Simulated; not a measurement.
# N_C-V_Si (0) in a 64-atom cell of SiC (F-43m), part 2 of 3

How does the lattice of SiC (F-43m) respond to N_C-V_Si at charge 0, and which states lie at the filling edge? The model is a cell of 64 host atoms with 1 site emptied and 1 N put on a site of the host.

Plane-wave PAW DFT, r2SCAN; relaxation and single points of a defect supercell.

So far: The structure; Geometry, r2SCAN.

### 3. Single point

Level of this step: plane-wave PAW DFT, r2SCAN; single point of a neutral defect supercell on the structure relaxed with r2SCAN.

The relaxed structure is kept and the sampling changed to a 2×2×2 shifted mesh. This run also reports how far each state near the gap is spread, and the spin density at the nuclei.

The sampling is now a 2×2×2 shifted mesh.

The input, q0_M1.point/input.yaml:

```yaml
crystal:
  checkpoint: "../q0_M1.relax_smeared.run"
  host: checkpoint
basis:
  ecutwfc: 500
  xc_grid: 2
hamiltonian:
  xc: r2scan
kpoints:
  mp_grid: { grid: [2, 2, 2], shift: [0.5, 0.5, 0.5] }
magnetization:
  spin_polarized: true
  initial_magnetization: 1
  spin_locking: { lock_magnetization: hard }
scf:
  occupations: { method: fermi_dirac, width: 0.01 }
  max_iter: 100
output:
  forces: true
  eigenvalues: true
  charged_corrections:
    epsilon: 7.06
    static_epsilon: 10.43
    defect_position: [0.4375, 0.4375, 0.4375]
  eigenstates: { localisation: true }
  populations: true
  efg: {}
  band_densities: [{ bands: [v1, v1] }, { bands: [c1, c1] }]
  write_density: true
  write_potential: true
  volumetric_format: npy
  elf: true
checkpoint:
  read: "../q0_M1.relax_smeared.run"
  write: "../q0_M1.point.run"
  compress: false
  write_wavefunctions: false
  write_every: 100000
```

On the command line:

```sh
dft run input.yaml --threads 4 --pin off --max-ram 9420MiB --backend cpu --events-out ev --progress --plain --runs-dir out
```

Numbers of over 12 decimals in the logs are rounded to 6 here.

The log of the run:

```text
[...]
Warning: at least one further symmetry operation maps every atom of the structure, as the run holds it, onto an atom to within 4.00e-5 (fractional), and is not used: no operation is sought that the atoms, as the run holds them, miss by more than 2.00e-5, [...]
[...]
crystal.checkpoint: the structure is that of <dir>, a `relax` run, at its step 6: its result, under r2scan at a charge of 0 e; 63 atoms read, 0 with a starting moment; crystal.structure_sha256 for this input is
[...]
Crystal: 63 atoms, lattice volume = 661.368 Å³
Basis set: ecut = 500 eV, 16831 PW (Γ), exchange–correlation on 128×128×128 points (8 copies of the dense FFT grid, shifted against one another)
Bands: 190, of which v1, the nominal top of the filled ones, is band 127 counted from 1 (126 counted from 0)
Symmetry: 1 space group operations
[...]
k-points: 4 of 8 (time reversal used)
[...]
Stability of the state it starts from, as read at its close in the collinear treatment: not read, because the mixer in use, unlike msr1, does not test its closes by its own steps (another_mixer); its run was given moments
Starting moments: Σ|m| = 1 μB on 63 of 63 sites; this step starts from the density that it was given
[...]
SCF iter  10: F=-28012.231994 eV  HF=-28012.231994 eV  |F-HF|=9.31e-9  |Δ(HF+E_count)|=   2.82e-8  Δρ=9.94e-7 (↑9.94e-7 ↓9.60e-7)  dr2=2.47e-8  dr2_τ=1.95e-10  dr2_m=9.80e-10  M=1.000 μB ∫|m|=3.031 μB  ethr=3.95e-11  ⟨swp⟩=13.0  Hψ=9368  notcnv=0
SCF 1 converged in 10 iterations: F = -28012.231994 eV  dr2 = 2.47e-8
[...]
this state was not tested for a lower state beside it, because the mixer in use, unlike msr1, does not test its closes by its own steps (another_mixer; see scf.mixing.algorithm and scf.lower_state_search)
SCF converged after 10 iterations
Magnetization: 1.0000 μB (127.0000 up, 126.0000 down)
Absolute magnetization: 3.0376 μB (∫|ρ↑−ρ↓|, with the PAW one-centre terms)
[...]
Per-site moments (μB) at R_I (Å): [(-1.8076720085792688e-5, 0.776375), (-5.209756706863701e-5, 0.776841), (-5.214188652578862e-5, 0.776799), [... 60 left out ...]
Free energy (F): -28012.231994 eV
[...]
Internal energy: -28012.231994 eV  (E = F + TS)
E sigma→0 (E₀):  -28012.231994 eV
Fermi energy:    9.749134 (↑ 9.835958, ↓ 9.662602) eV
[...]
--- Forces (eV/Å), atoms counted from 1 ---
  atom   1  Si    -0.00020151     0.00435362    -0.00070802
  atom   2  Si     0.00890954     0.00185991    -0.00736676
  [... 5 atoms left out ...]
  atom   8  N      0.12902842     0.13192693    -0.12972769
  [... 3 atoms left out ...]
  atom  12  Si     0.00693631    -0.07536586    -0.00701851
  [... 6 atoms left out ...]
  atom  19  Si     0.00734629    -0.00004429     0.07222287
  [... 1 atom left out ...]
  atom  21  C     -0.03515744     0.02921342     0.01032992
  [... 1 atom left out ...]
  atom  23  C      0.00791962    -0.03844289     0.00978614
  [... 7 atoms left out ...]
  atom  31  C      0.09477717    -0.09615605     0.07541348
  [... 2 atoms left out ...]
  atom  34  Si    -0.07060398     0.00015756    -0.00696537
  [... 3 atoms left out ...]
  atom  38  C     -0.00788280    -0.03893781    -0.00547562
  [... 7 atoms left out ...]
  atom  46  C     -0.07544467    -0.09475436    -0.09602244
  [... 6 atoms left out ...]
  atom  53  C     -0.08494048     0.11624357     0.08509147
  [... 10 atoms left out ...]
  max |Σ_I F_I| component: 3.38e-3 eV/Å
--- PAW observables at the nuclei: V_zz in 10²¹ V/m², potentials from the cell's mean, atoms counted from 1 ---
  [... 14 lines on atoms farther from the defect left out ...]
  atom   8  N  V_zz =    -5.229753   η = 0.0010   by run symmetry: allowed
            electrostatic potential = -516.871862 V   contact ρ = 1409.084664 e/Å³   contact ρ_s (e/Å³): all electrons +0.057454, valence +0.077454
  [... 6 lines on atoms farther from the defect left out ...]
  atom  12  Si V_zz =    +1.712711   η = 0.3600   by run symmetry: allowed
[...]
atom  19  Si V_zz =    +1.727427   η = 0.3501   by run symmetry: allowed
[...]
atom  21  C  V_zz =    +0.292611   η = 0.4582   by run symmetry: allowed
[...]
atom  23  C  V_zz =    +0.293720   η = 0.5042   by run symmetry: allowed
[...]
atom  31  C  V_zz =    +3.620449   η = 0.0177   by run symmetry: allowed
[...]
atom  34  Si V_zz =    +1.725237   η = 0.3506   by run symmetry: allowed
[...]
atom  38  C  V_zz =    +0.294223   η = 0.5038   by run symmetry: allowed
[...]
atom  46  C  V_zz =    +3.620306   η = 0.0177   by run symmetry: allowed
[...]
atom  53  C  V_zz =    +4.127634   η = 0.0166   by run symmetry: allowed
[...]
--- Band table (eV; the first three rows and the last of 8) ---
[...]
[... further k-points left out ...]
--- Löwdin populations: 63 sites ---
  site symbol       q [e]    m [muB]
     0     Si      2.8970    -0.0001
     1     Si      2.8968    -0.0002
  [... 5 atoms left out ...]
     7      N      5.9410     0.0164
  [... 3 atoms left out ...]
    11     Si      2.7972    -0.0028
  [... 6 atoms left out ...]
    18     Si      2.7972     0.0004
  [... 1 atom left out ...]
    20      C      5.0211     0.0060
  [... 1 atom left out ...]
    22      C      5.0211    -0.0031
  [... 7 atoms left out ...]
    30      C      4.8000     0.7979
  [... 2 atoms left out ...]
    33     Si      2.7972     0.0004
  [... 3 atoms left out ...]
    37      C      5.0210    -0.0031
  [... 7 atoms left out ...]
    45      C      4.8000     0.7979
  [... 6 atoms left out ...]
    52      C      4.7885    -0.7533
  [... 10 atoms left out ...]
  spilling = 0.010581 (of n_electrons = 253.000000)
--- Band densities, each state counted as filled ---
  window                                       electrons  max residual (eV)  cut levels
  bands: [v1, v1]                    1.000000 + 1.000000             2.1e-4           0
  bands: [c1, c1]                    1.000000 + 1.000000             3.1e-4           0
```

The job ended after 2 min (4 threads of Arm Neoverse V2, shared host; peak memory 3.6 GiB; 8 min of CPU time).

Under r2SCAN at a 2×2×2 shifted mesh the largest force component on this structure is 0.13 eV/Å, so it isn't at rest in these settings.

States next to the filling edge at the first k-point, on the run's own zero (eigenstates.tsv). The participation number counts the atoms that a state is spread over, of 63; bands count from 0.

```
spin  band  energy (eV)  occupation  participation  largest share on  share
down   120        8.238        1.00            8.7                N8   0.31
down   121        8.251        1.00           35.6               C22   0.06
down   122        8.434        1.00           42.7               C55   0.04
down   123        8.467        1.00           15.1               C53   0.23
down   124        8.678        1.00           44.2                C6   0.04
down   125        8.747        1.00           40.5               C53   0.07
down   126       10.387        0.00            7.7               C31   0.24
down   127       11.159        0.00            5.8               C31   0.29
down   128       11.829        0.00           58.5               Si4   0.02
down   129       11.851        0.00           59.1               Si9   0.02
down   130       11.862        0.00           58.9              Si12   0.02
  up   121        8.216        1.00           10.0                N8   0.28
  up   122        8.291        1.00           34.5                N8   0.07
  up   123        8.414        1.00           42.8               C30   0.04
  up   124        8.594        1.00           39.6               C61   0.05
  up   125        8.672        1.00           44.9                C5   0.04
  up   126        9.183        1.00            9.8               C31   0.21
  up   127       10.726        0.00            3.5               C53   0.52
  up   128       11.821        0.00           59.0               Si4   0.02
  up   129       11.823        0.00           58.7               Si2   0.02
  up   130       11.849        0.00           58.1               C53   0.03
  up   131       13.111        0.00           56.4               Si1   0.03
```

Under r2SCAN at the first k-point of a 2×2×2 shifted mesh, the highest filled state is spin up, spread over 10 of 63 atoms, and the lowest empty one, 1.20 eV above it, is spin down, spread over 8 of 63 atoms.

Valence electrons by atom (Löwdin), nearest atoms first, with the excess over far atoms of the same element, which can also hold differences between inequivalent host sites (the log counts sites from 0):

```
atom  distance from the centre (Å)  electrons  excess
  N8                          1.18      5.941       -
Si19                          2.35      2.797  -0.101
Si34                          2.35      2.797  -0.101
Si12                          2.35      2.797  -0.101
 C53                          2.57      4.789  -0.226
 C31                          2.58      4.800  -0.215
 C46                          2.58      4.800  -0.215
 C23                          3.19      5.021   0.006
```

The largest moments in the atoms' spheres: C46 0.40, C31 0.40, C53 -0.37, C30 0.03, C47 0.03, C48 0.03 μB.

Spin density in the ac plane at fractional y = 0.438, through the centre.

Values in e/Å³, 13 rows by 16 columns, each cell a mean:
```
0.00 0.00 0.00 0.00 0.00 0.00 0.00 0.00 0.00 0.00 0.00 0.00 0.00 0.00 0.00 0.01
0.00 0.00 0.00 0.00 0.00 0.00 0.00 0.00 0.00 0.00 0.00 0.00 0.01 0.02 0.01 0.00
0.00 0.00 0.00 0.00 0.00 0.00 0.00 0.00 0.00 0.00 0.00 0.00 0.00 0.01 0.01 0.00
0.00 0.00 0.00 0.00 0.00 0.00 0.00 0.00 0.01 0.01 0.00 0.00 0.00 0.00 0.00 0.00
0.00 0.00 0.00 0.00 0.00 0.00 0.01 0.01 0.05 0.16 0.14 0.00 0.00 0.00 0.00 0.00
0.00 0.00 0.00 0.00 0.00 0.00 0.00 0.01 0.04 0.13 0.13 0.02 0.00 0.00 0.00 0.00
0.00 0.00 0.00 0.00 0.00 0.00 0.00 0.00 0.01 0.02 0.02 0.01 0.00 0.00 0.00 0.00
0.00 0.00 0.00 0.00 0.00 0.00 0.00 0.00 0.00 0.00 0.00 0.00 0.00 0.00 0.00 0.00
0.00 0.00 0.00 0.00 0.00 0.00 0.00 0.00 0.00 0.00 0.00 0.00 0.00 0.00 0.00 0.00
0.00 0.00 0.00 0.00 0.00 0.00 0.00 0.00 0.00 0.00 0.00 0.00 0.00 0.00 0.00 0.00
0.00 0.00 0.00 0.00 0.00 0.00 0.00 0.00 0.00 0.00 0.00 0.00 0.00 0.00 0.00 0.00
0.00 0.00 0.00 0.00 0.00 0.00 0.00 0.00 0.00 0.00 0.00 0.00 0.00 0.00 0.00 0.00
0.00 0.00 0.00 0.00 0.00 0.00 0.00 0.00 0.00 0.00 0.00 0.00 0.00 0.00 0.00 0.00
```
Columns run along a (8.7 Å), rows up along c (8.7 Å).

ELF in the ac plane at fractional y = 0.438, through the centre. It is the smooth field of the valence electrons, not physical close to the nuclei.

Ten even steps from '0' (0.02) to '9' (0.92), each cell a mean:
```
323200136897323200136897
522100367899522100367899
521112687788521112687788
300123899776200113799776
100222699863100222699863
002553378631013564267631
136897324210146898423200
357899622100268999621100
687788621000378898521112
899776310000368886300123
699864100000146763100222
378631001100013321012553
323210025651000000136897
522100257874000001367899
521111478986100012687788
200122689875000124899776
100222588752001222699863
013552256420013663368631
136897222100146897223200
367899522101367899522100
687788521112687788521112
899776200123899776200123
699863100222799853000222
368631012553367631013553
```
Columns run along a (8.7 Å), rows up along c (8.7 Å).

Valence density in the ac plane at fractional y = 0.438, through the centre. It is the smooth field of the valence electrons, not physical close to the nuclei.

Values in e/Å³, 13 rows by 16 columns, each cell a mean:
```
0.3 0.2 0.1 0.1 0.2 0.5 0.8 0.7 0.3 0.2 0.1 0.1 0.2 0.5 0.8 0.7
0.2 0.1 0.1 0.2 0.5 1.0 1.1 0.6 0.2 0.1 0.1 0.2 0.5 1.0 1.2 0.6
0.1 0.1 0.2 0.3 0.5 0.8 0.6 0.2 0.1 0.1 0.2 0.3 0.5 0.8 0.6 0.3
0.1 0.3 0.6 0.6 0.3 0.3 0.2 0.1 0.1 0.3 0.7 0.7 0.3 0.3 0.2 0.1
0.4 0.9 1.2 0.7 0.3 0.1 0.1 0.0 0.1 0.5 0.9 0.7 0.3 0.1 0.1 0.1
0.5 0.9 0.8 0.4 0.1 0.1 0.0 0.0 0.1 0.2 0.4 0.3 0.1 0.1 0.2 0.3
0.3 0.4 0.2 0.1 0.1 0.1 0.1 0.0 0.0 0.1 0.1 0.1 0.1 0.2 0.5 0.5
0.3 0.2 0.1 0.1 0.3 0.6 0.5 0.2 0.0 0.0 0.1 0.1 0.3 0.8 1.1 0.7
0.2 0.1 0.2 0.2 0.6 1.1 0.8 0.2 0.1 0.1 0.1 0.2 0.6 1.0 0.9 0.4
0.1 0.2 0.4 0.4 0.4 0.5 0.3 0.1 0.1 0.2 0.4 0.4 0.4 0.5 0.3 0.1
0.2 0.6 1.0 0.7 0.3 0.2 0.1 0.1 0.3 0.7 1.0 0.7 0.3 0.2 0.1 0.1
0.5 1.1 1.1 0.5 0.2 0.1 0.1 0.2 0.5 1.1 1.0 0.5 0.2 0.1 0.1 0.2
0.4 0.6 0.4 0.2 0.1 0.1 0.3 0.3 0.4 0.6 0.4 0.2 0.1 0.1 0.3 0.3
```
Columns run along a (8.7 Å), rows up along c (8.7 Å).

[end of part 2 of 3]

[Logs are printed without paths, hosts, clocks, repeated set-up lines and the standing remarks that a program may print on its own settings, such as how far it seeks lower states.]

[Hosts, paths, dates, database ids (printed as entryN), source tags and the programs' standing remarks are cut or masked in the printed files.]

[A defect's name tells the site on which it was built; relaxed atoms can leave that site.]

[For some hosts the program warned that the k-mesh of the response run may be too coarse for force constants and the static dielectric constant; such warnings are not shown here.]
